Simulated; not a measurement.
# Te2Mo (P6_3/mmc): the PBE gap against the k mesh of the density

Wanted: the cheapest k mesh of the density that holds the PBE gap of Te2Mo (P6_3/mmc).

Calculated with an electronic-structure code; DFT, PBE, plane waves, PAW.

Most raw output is cut from this account.

**1. The starting structure**

Symmetry: P6_3/mmc, No. 194, hexagonal system. Conventional cell: a = 3.518 Å, b = 3.518 Å, c = 13.974 Å, α = 90.00°, β = 90.00°, γ = 120.00°. Nearest to Te lie 3 Mo at 2.72 Å. Mo has 6 Te at 2.72 Å nearest. Farther neighbours and most contacts between anions are not listed.

The cell and positions come from the Crystallography Open Database and are kept as given unless a step says otherwise. Spin-orbit coupling is left out unless a step names it. The default PAW set here is soft_2. Its files were made with PBE.

**2. k mesh of the density: 3×3×1**

File input.yaml:

```yaml
crystal:
  lattice:
    - [3.5182, 0.0, 0.0]
    - [-1.7591, 3.0468505756, 0.0]
    - [0.0, 0.0, 13.9736]
  atoms:
    - { symbol: Te, position: [0.3333333333, 0.6666666667, 0.621] }
    - { symbol: Te, position: [0.6666666667, 0.3333333333, 0.121] }
    - { symbol: Te, position: [0.3333333333, 0.6666666667, 0.879] }
    - { symbol: Te, position: [0.6666666667, 0.3333333333, 0.379] }
    - { symbol: Mo, position: [0.3333333333, 0.6666666667, 0.25] }
    - { symbol: Mo, position: [0.6666666667, 0.3333333333, 0.75] }
kpoints:
  mp_grid: { grid: [3, 3, 1] }
  band_path:
    path:
      - [0.0, 0.0, 0.0]
      - [0.5, 0.0, 0.0]
      - [0.33333333, 0.33333333, 0.0]
      - [0.0, 0.0, 0.5]
      - [0.5, 0.0, 0.5]
      - [0.33333333, 0.33333333, 0.5]
      - [0.199999998, 0.199999998, 0.0]
    npoints: 1
hamiltonian:
  xc: pbe
scf:
  occupations: { method: fixed }
  n_extra_bands: 6
output:
  eigenvalues: true
  forces: true
  stress: true
```

Command:

```bash
$ dft run input.yaml --threads 3 --pin off --max-ram 64512MiB --backend cuda --events-out ev --progress --plain --runs-dir out --devices 1 --max-vram 24GiB  # rebuilt from the run's record
```

It took 3.2 s on 1 × NVIDIA H100 80GB HBM3 (shared by 3 runs) with 3 threads of AMD EPYC 7R13 (Zen 3), shared host; peak memory 0.98 GiB; 2.9 s of CPU time.

Numbers from this step:

```yaml
pressure: 2.582 GPa
gap: 0.7189 eV
valence_top_at: K
conduction_bottom_at: k = (0.200, 0.200, 0.000)
least_direct_gap: 1.000 eV
```

The gap is indirect, with the least direct gap 0.28 eV higher.

**3. k mesh of the density: 6×6×2**

input.yaml, as its differences from that of step 2:

```diff
@@ -13,3 +13,3 @@
 kpoints:
-  mp_grid: { grid: [3, 3, 1] }
+  mp_grid: { grid: [6, 6, 2] }
   band_path:
@@ -33 +33,5 @@
   stress: true
+  write_density: true
+  write_potential: true
+  elf: true
+  volumetric_format: npy
```

It took 4.8 s on 1 × NVIDIA H100 80GB HBM3 (shared by 3 runs) with 3 threads; peak memory 1 GiB.

Numbers from this step:

* pressure: 2.927 GPa
* gap: 0.7110 eV
* valence top at: Γ
* conduction bottom at: k = (0.200, 0.200, 0.000)
* least direct gap: 1.039 eV

The gap is 0.711 eV, −0.008 eV from the run before at this level.

**4. k mesh of the density: 12×12×2 (the default)**

input.yaml, the sections that differ from step 3:

```yaml
kpoints:
  mp_grid: { grid: [12, 12, 2] }
  band_path:
    path:
      - [[0.0, 0.0, 0.0], [0.5, 0.0, 0.0], [0.33333333, 0.33333333, 0.0], [0.0, 0.0, 0.0], [0.0, 0.0, 0.5], [0.5, 0.0, 0.5], [0.33333333, 0.33333333, 0.5], [0.0, 0.0, 0.5]]
      - [[0.5, 0.0, 0.5], [0.5, 0.0, 0.0]]
      - [[0.33333333, 0.33333333, 0.5], [0.33333333, 0.33333333, 0.0]]
    npoints: 10
scf:
  occupations: { method: fermi_dirac, width: 0.02 }
  n_extra_bands: 6
# crystal, hamiltonian, output: as in step 3
```

Wall time 13 s (1 × NVIDIA H100 80GB HBM3 (shared by 3 runs) with 3 threads); peak memory 1.1 GiB.

This step gave:

```yaml
pressure: 2.929 GPa
gap: 0.7093 eV
valence_top_at: Γ
conduction_bottom_at: k = (0.200, 0.200, 0.000)
least_direct_gap: 1.041 eV
```

The gap is 0.709 eV, −0.002 eV from the run before at this level.

**5. k mesh of the density: 12×12×4**

input.yaml, the sections that differ from step 4:

```yaml
kpoints:
  mp_grid: { grid: [12, 12, 4] }
  band_path:
    path:
      - [0.0, 0.0, 0.0]
      - [0.5, 0.0, 0.0]
      - [0.33333333, 0.33333333, 0.0]
      - [0.0, 0.0, 0.5]
      - [0.5, 0.0, 0.5]
      - [0.33333333, 0.33333333, 0.5]
      - [0.199999998, 0.199999998, 0.0]
    npoints: 1
scf:
  occupations: { method: fixed }
  n_extra_bands: 6
output:
  eigenvalues: true
  forces: true
  stress: true
# crystal, hamiltonian: as in step 4
```

The job ended after 5.3 s (1 × NVIDIA H100 80GB HBM3 (shared by 3 runs) with 3 threads; peak memory 0.97 GiB).

This step gave:

| Property | Result |
| --- | --- |
| pressure | 2.926 GPa |
| gap | 0.7094 eV |
| valence top at | Γ |
| conduction bottom at | k = (0.200, 0.200, 0.000) |
| least direct gap | 1.041 eV |

The gap is 0.709 eV, as in the run before at this level.

**6. The series**

Differences are against the last row; a negative gap means that bands overlap, and a run with a band path holds that path's time. Times are wall times on 1 × NVIDIA H100 80GB HBM3 (shared by 3 runs) with 3 threads of AMD EPYC 7R13 (Zen 3), shared host, good to a factor of about two.

```csv
k mesh of the density,gap (eV),direct gap (eV),gap error (eV),energy error (meV/atom),irreducible k,time
3×3×1,0.719,1.000,+0.010,−22.5,3,3.2 s
6×6×2,0.711,1.039,+0.002,+0.2,14,4.8 s
12×12×2,0.709,1.041,+0.000,+0.1,38,13 s
12×12×4,0.709,1.041,+0.000,+0.0,57,5.3 s
```

**7. Outcome**

```
3×3×1   : 0.719 eV
6×6×2   : 0.711 eV
12×12×2 : 0.709 eV
12×12×4 : 0.709 eV
```

In words: The gap holds to 0.02 eV from 3×3×1 on, the cheapest setting tried. At 3×3×1 the gap is off by +0.010 eV and the energy by −22 meV/atom. The gap is read over the mesh and added points near the edges, so meshes differ mainly through the density and, for a hybrid, the exchange operator.

[Paths, hosts, dates, memory and timing lines, banners, echoed tables and standing remarks are left out of the program output.]

[Logs are printed without paths, hosts, clocks, repeated set-up lines and the standing remarks that a program may print on its own settings, such as how far it seeks lower states.]

[Runs of the session that timed out or met a known fault of the program may be left out.]

[Cells called generated may have been cut or substituted from an entry of the Crystallography Open Database or the Materials Project.]

[Hosts, paths, dates, database ids (printed as entryN), source tags and the programs' standing remarks are cut or masked in the printed files.]
